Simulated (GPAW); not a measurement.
# Collinear magnetic orders of BaCoS2 with GPAW, part 2 of 2

Wanted: the moments of BaCoS2 and the energy of each order that was tried.

GPAW 26.7.0; PBE with U = 3.5 eV on Co d; plane waves with GPAW's PAW setups, scalar-relativistic.

So far. Step 2 (Start 1: ferro ++): After 29 cycles the largest moment stands at 2.49 μB.

## 3. Run 2 (antiferro +-)

Reversing part of the moments tests the sign of the couplings between them.

File order2.py:

```python
import json
import numpy as np
from ase import Atoms
from ase.parallel import paropen, parprint
from gpaw import GPAW

atoms = Atoms(['Ba', 'Ba', 'Co', 'Co', 'S', 'S', 'S', 'S'],
    cell=[[3.22065, -3.2463, 0.0],
         [3.22065, 3.2463, 0.0],
         [0.0, 0.0, 8.9406]],
    scaled_positions=[[0.75, 0.25, 0.1981],
         [0.25, 0.75, 0.8019],
         [0.75, 0.25, 0.5932],
         [0.25, 0.75, 0.4068],
         [0.75, 0.25, 0.8496],
         [0.25, 0.75, 0.1504],
         [0.75, 0.75, 0.5],
         [0.25, 0.25, 0.5]],
    pbc=True,
    magmoms=[0.0, 0.0, 3.0, -3.0, 0.0, 0.0, 0.0, 0.0])
atoms.calc = GPAW(mode={'name': 'pw', 'ecut': 550},
    xc='PBE',
    kpts={'size': (6, 6, 6), 'gamma': True},
    occupations={'name': 'fermi-dirac', 'width': 0.05},
    convergence={'density': 1e-05, 'energy': 1e-05},
    maxiter=200,
    setups={'Co': ':d,3.5'},
    symmetry={'tolerance': 1e-4},
    txt='order2.txt')
e = atoms.get_potential_energy(force_consistent=True)
res = {'free_energy': e, 'energy_sigma0': atoms.get_potential_energy(), 'fermi_energy': atoms.calc.get_fermi_level()}
res['moments'] = atoms.get_magnetic_moments().tolist()
res['total'] = atoms.get_magnetic_moment()
parprint('site moments (muB):', np.round(res['moments'], 3))
parprint(f"total moment: {res['total']:.3f} muB")
parprint(f'free energy: {e:.6f} eV')
atoms.calc.write('order2.gpw')
with paropen('results.json', 'w') as f:
    json.dump(res, f)
```

On the command line:

```
$ OMP_NUM_THREADS=1 mpirun -n 4 gpaw python order2.py > order2.log
```

Numbers of over 12 decimals in the logs are rounded to 6 here.

Output:

```text
site moments (muB): [ 0.006 -0.006  2.129 -2.129  0.058 -0.058  0.     0.   ]
total moment: -0.000 muB
free energy: -42.055919 eV

--- order2.txt ---
Input parameters:
  mode=PW(ecut=550),
  convergence={'density': 1e-05, 'energy': 1e-05},
  kpts=MonkhorstPack(size=(6, 6, 6), gamma=True),
  maxiter=200,
  occupations=Occupations(name='fermi-dirac', width=0.05),
  setups={'Co': ':d,3.5'},
  symmetry=Symmetry(tolerance=0.0001),
  xc=XC(name='PBE')

Diagonalizing LCAO Hamiltonian
Converting LCAO to pw mode

             Ba
           S

           Co
        S    Co S

             S
           Ba

Atoms  # Å, Bohr magnetons
|   | symbol |        x |         y |        z |    initial magnetic moments |
|---|--------|----------|-----------|----------|-----------------------------|
| 0 |     Ba | 3.220650 | -1.623150 | 1.771133 | ( 0.0000,  0.0000,  0.0000) |
| 1 |     Ba | 3.220650 |  1.623150 | 7.169467 | ( 0.0000,  0.0000,  0.0000) |
| 2 |     Co | 3.220650 | -1.623150 | 5.303564 | ( 0.0000,  0.0000,  3.0000) |
| 3 |     Co | 3.220650 |  1.623150 | 3.637036 | ( 0.0000,  0.0000, -3.0000) |
| 4 |      S | 3.220650 | -1.623150 | 7.595934 | ( 0.0000,  0.0000,  0.0000) |
| 5 |      S | 3.220650 |  1.623150 | 1.344666 | ( 0.0000,  0.0000,  0.0000) |
| 6 |      S | 4.830975 | -0.000000 | 4.470300 | ( 0.0000,  0.0000,  0.0000) |
| 7 |      S | 1.610325 |  0.000000 | 4.470300 | ( 0.0000,  0.0000,  0.0000) |

Unit cell  # Å
| periodic |        x |         y |        z |  lengths |    angles |
|----------|----------|-----------|----------|----------|-----------|
|      yes | 3.220650 | -3.246300 | 0.000000 | 4.572860 | 90.000000 |
|      yes | 3.220650 |  3.246300 | 0.000000 | 4.572860 | 90.000000 |
|      yes | 0.000000 |  0.000000 | 8.940600 | 8.940600 | 90.454505 |

Number of symmetries: 2

BZ-sampling:
  Number of BZ points: 216
  Number of IBZ points: 68

  Monkhorst-Pack size: [6, 6, 6]
  Monkhorst-Pack shift: [0.083333, 0.083333, 0.083333]

Plane wave coefficients: 5522
Cutoff: 550.0 eV

Spin-components: 2 (collinear spins)
Bands:           42
Projectors:      44
Spin-degeneracy: 1
Datatype:        complex128

Parallelization:
  kpt:    4
  domain: 1
  band:   1

Density:
  Valence electrons: 62.0
  Components: 2
  Grid points: [25 25 49]
  Charge: 0.0  # |e|

Potential:
  Grid points: [25 25 49]

[... setups left out ...]
Reference energy: -561791.584424  # eV

eigensolver:
  PPCG
  Converge bands: occupied
  niter=2

density mixing:
  MSR1-Mixer
  Pratt-step length: 0.05
  Maximum mixing coefficient: 0.75
  Old densities: 10
  SVD Regularization: 0.005
  Good broyden scale: 1.0
  Trust region scale: 1.0
  Backstep threshold: 4.0
  History deletion threshold: 6.0
  Fourier metric: weight=20.0, sigma=0.015

occupation numbers:
  Fermi-Dirac:
    width: 0.0500  # eV

poisson solver:
  ecut: 4400.0  # eV

xc functional:
  name: PBE with 2 nearest neighbor stencil

convergence criteria:
- Maximum integral of absolute [dens]ity change: 1e-05 electrons / valence electron
- Maximum [total energy] change in last 3 cyles: 1e-05 eV / valence electron
- Maximum integral of absolute [eigenst]ate change: 4e-08 eV^2 / valence electron
maximum number of iterations: 200

SCF iterations
|iter     |      energy | eigst |  dens |  magmom |
|---------|-------------|-------|-------|---------|
|iter:   1|  -40.575227 | +0.18 |       |  +0.0000|
|iter:   2|  -40.621321 | -1.16 | -1.00 |  +0.0000|
|iter:   3|  -40.513350 | -1.71 | -1.08 |  -0.0000|
|iter:   4|  -40.825426 | -2.23 | -1.20 |  +0.0000|
|iter:   5|  -41.464344 | -2.13 | -1.34 |  -0.0000|
|iter:   6|  -41.831463 | -2.34 | -1.61 |  +0.0000|
|iter:   7|  -41.996257 | -2.49 | -1.88 |  -0.0000|
|iter:   8|  -42.055895 | -2.55 | -2.05 |  +0.0000|
|iter:   9|  -42.114271 | -2.93 | -2.25 |  -0.0000|
|iter:  10|  -42.159858 | -3.49 | -2.17 |  +0.0001|
[... 20 iterations left out ...]
|iter:  31|  -42.039198c| -6.23 | -3.35 |  +0.0012|
|iter:  32|  -42.039713c| -5.02 | -3.38 |  +0.0014|
|iter:  33|  -42.039271c| -5.24 | -3.27 |  +0.0011|
|iter:  34|  -42.039073 | -5.16 | -3.43 |  +0.0005|
|iter:  35|  -42.039042c| -5.49 | -3.75 |  +0.0003|
|iter:  36|  -42.039039c| -6.62 | -4.14 |  +0.0001|
|iter:  37|  -42.039036c| -7.12 | -4.34 |  +0.0000|
|iter:  38|  -42.039034c| -7.52c| -4.70 |  -0.0000|
|iter:  39|  -42.039034c| -7.64c| -4.82 |  +0.0000|
|iter:  40|  -42.039035c| -7.97c| -5.14c|  -0.0000|

Converged in 40 steps
Energy contributions relative to reference atoms: (reference = -561791.584424)

Energy contributions:
  Kinetic:          81.548622
  Coulomb:         -69.998729
  Zero:             -0.035302
  External:          0.000000
  Xc:              -53.536741
  Entropy:          -0.033769
  Spinorbit:         0.000000
  ----------------------------
  Free energy:     -42.055919
  Extrapolated:    -42.039035

dipole moment: (-0.000003, 0.000008, -0.000008)  # |e|*Ang

Total magnetic moment: (0.000000, 0.000000, -0.000007)

Local magnetic moments
|        x |        y |         z |
|----------|----------|-----------|
| 0.000000 | 0.000000 |  0.005743 |  # Ba   0
| 0.000000 | 0.000000 | -0.005743 |  # Ba   1
| 0.000000 | 0.000000 |  2.129125 |  # Co   2
| 0.000000 | 0.000000 | -2.129129 |  # Co   3
| 0.000000 | 0.000000 |  0.058414 |  # S    4
| 0.000000 | 0.000000 | -0.058415 |  # S    5
| 0.000000 | 0.000000 |  0.000001 |  # S    6
| 0.000000 | 0.000000 |  0.000001 |  # S    7

Fermi level: 6.783
Eigenvalues  # (at kpt = [0.000, 0.000, 0.000])
| band index |      eig [eV] | occ [0-1] |      eig [eV] | occ [0-1] |
|------------|---------------|-----------|---------------|-----------|
|          0 |       -20.519 |     1.000 |       -20.519 |     1.000 |
|        ... |               |           |               |           |
|         22 |         4.810 |     1.000 |         4.810 |     1.000 |
|         23 |         4.988 |     1.000 |         4.988 |     1.000 |
|         24 |         5.194 |     1.000 |         5.194 |     1.000 |
|         25 |         5.197 |     1.000 |         5.197 |     1.000 |
|         26 |         5.249 |     1.000 |         5.249 |     1.000 |
|         27 |         5.647 |     1.000 |         5.647 |     1.000 |
|         28 |         5.796 |     1.000 |         5.796 |     1.000 |
|         29 |         5.822 |     1.000 |         5.822 |     1.000 |
|         30 |         7.151 |     0.001 |         7.151 |     0.001 |
|         31 |         7.170 |     0.000 |         7.169 |     0.000 |
|         32 |         8.199 |     0.000 |         8.199 |     0.000 |
|         33 |         8.315 |     0.000 |         8.315 |     0.000 |
|         34 |         9.226 |     0.000 |         9.226 |     0.000 |
|         35 |         9.545 |     0.000 |         9.545 |     0.000 |
|         36 |         9.810 |     0.000 |         9.810 |     0.000 |
|         37 |        10.035 |     0.000 |        10.035 |     0.000 |
|        ... |               |           |               |           |
|         41 |        11.125 |     0.000 |        11.068 |     0.000 |

No gap
No difference between direct/indirect transitions
```

Spin moment in the augmentation sphere by atom:

```tsv
atom	spin moment in the augmentation sphere (μB)
Ba1	0.01
Ba2	-0.01
Co3	2.13
Co4	-2.13
S5	0.06
S6	-0.06
S7	0.00
S8	0.00
```

Numbers from this step:

- magnetization: 0 μB
- final state: antiferromagnetic

It lies 389 meV a seeded atom over the first start, and its largest moment is 2.13 μB against 2.49 μB.

## 4. Run 3 (no spin polarisation)

This run holds no moments, which gives a state to set the others against.

nospin.py is the script of step 3 with these lines changed:

```diff
@@ -18,4 +18,3 @@
          [0.25, 0.25, 0.5]],
-    pbc=True,
-    magmoms=[0.0, 0.0, 3.0, -3.0, 0.0, 0.0, 0.0, 0.0])
+    pbc=True)
 atoms.calc = GPAW(mode={'name': 'pw', 'ecut': 550},
@@ -28,11 +27,7 @@
     symmetry={'tolerance': 1e-4},
-    txt='order2.txt')
+    txt='nospin.txt')
 e = atoms.get_potential_energy(force_consistent=True)
 res = {'free_energy': e, 'energy_sigma0': atoms.get_potential_energy(), 'fermi_energy': atoms.calc.get_fermi_level()}
-res['moments'] = atoms.get_magnetic_moments().tolist()
-res['total'] = atoms.get_magnetic_moment()
-parprint('site moments (muB):', np.round(res['moments'], 3))
-parprint(f"total moment: {res['total']:.3f} muB")
 parprint(f'free energy: {e:.6f} eV')
-atoms.calc.write('order2.gpw')
+atoms.calc.write('nospin.gpw')
 with paropen('results.json', 'w') as f:
```

On the command line:

```
$ OMP_NUM_THREADS=1 mpirun -n 4 gpaw python nospin.py > nospin.log
```

Output:

```text
free energy: -40.064131 eV

--- nospin.txt ---
Input parameters:
  mode=PW(ecut=550),
  convergence={'density': 1e-05, 'energy': 1e-05},
  kpts=MonkhorstPack(size=(6, 6, 6), gamma=True),
  maxiter=200,
  occupations=Occupations(name='fermi-dirac', width=0.05),
  setups={'Co': ':d,3.5'},
  symmetry=Symmetry(tolerance=0.0001),
  xc=XC(name='PBE')

Diagonalizing LCAO Hamiltonian
Converting LCAO to pw mode

             Ba
[...]
|        ... |               |           |
|         21 |         4.263 |     2.000 |
|         22 |         4.544 |     2.000 |
|         23 |         4.564 |     2.000 |
|         24 |         5.141 |     2.000 |
[...]
|         34 |         8.521 |     0.000 |
|         35 |         9.766 |     0.000 |
|         36 |         9.794 |     0.000 |
|        ... |               |           |
|         41 |        11.246 |     0.000 |

No gap
No difference between direct/indirect transitions

[key lines of the parts left out:]
Free energy:     -40.064131
Converged in 15 steps
dipole moment: (-0.000003, -0.000000, -0.000004)  # |e|*Ang
Fermi level: 6.637
```

Read from the output:

- final state: non-magnetic (no spin polarisation)

It lies 1385 meV a seeded atom over the first start.

## 5. The states side by side

These are free energies at a smearing of 0.05 eV, so its entropy term is in the differences. They are divided by the number of seeded atoms, so that cells of unlike size compare.

Orders:

```tsv
start	final state	typed order kept	energy over the lowest (meV a seeded atom)	largest site moment (μB)	net moment (μB a primitive cell)	mesh matched
ferro ++	ferromagnetic	yes	0	2.488	5.924	yes
antiferro +-	antiferromagnetic	yes	389.3	2.129	0	yes
no spin polarisation	non-magnetic	-	1385	0	0	yes
```

## 6. Summary of results

| Quantity | Value |
| --- | --- |
| lowest state found | ferromagnetic (typed ferro ++) |
| largest site moment | 2.49 μB |
| next state | antiferromagnetic, 389 meV a seeded atom higher |
| run without spin seeds, over the lowest | 1385 meV a seeded atom |

**Reading.** The lowest state found is ferromagnetic, reached from the start ferro ++, with moments up to 2.49 μB. The next state costs 389 meV a seeded atom. Under a U a spinless open shell is left with part-filled orbitals, which the U penalises, so its energy is no clean measure of what the moments gain. This is the lowest of 3 finished starts, no proof of the ground state. Under a U a part-filled d shell can order its orbitals; no such lower state was searched for, and the cell's symmetry can forbid it.

[Logs and program files are shortened in this print: banners, set-up blocks, solver, clock and traceback lines can be left out without a mark of their own.]

[Logs are printed without paths, hosts, clocks, repeated set-up lines and the standing remarks that a program may print on its own settings, such as how far it seeks lower states.]

[Hosts, paths, dates, database ids (printed as entryN), source tags and the programs' standing remarks are cut or masked in the printed files.]

[Where a cell is said to come from a database of computed structures, the database is the Materials Project.]
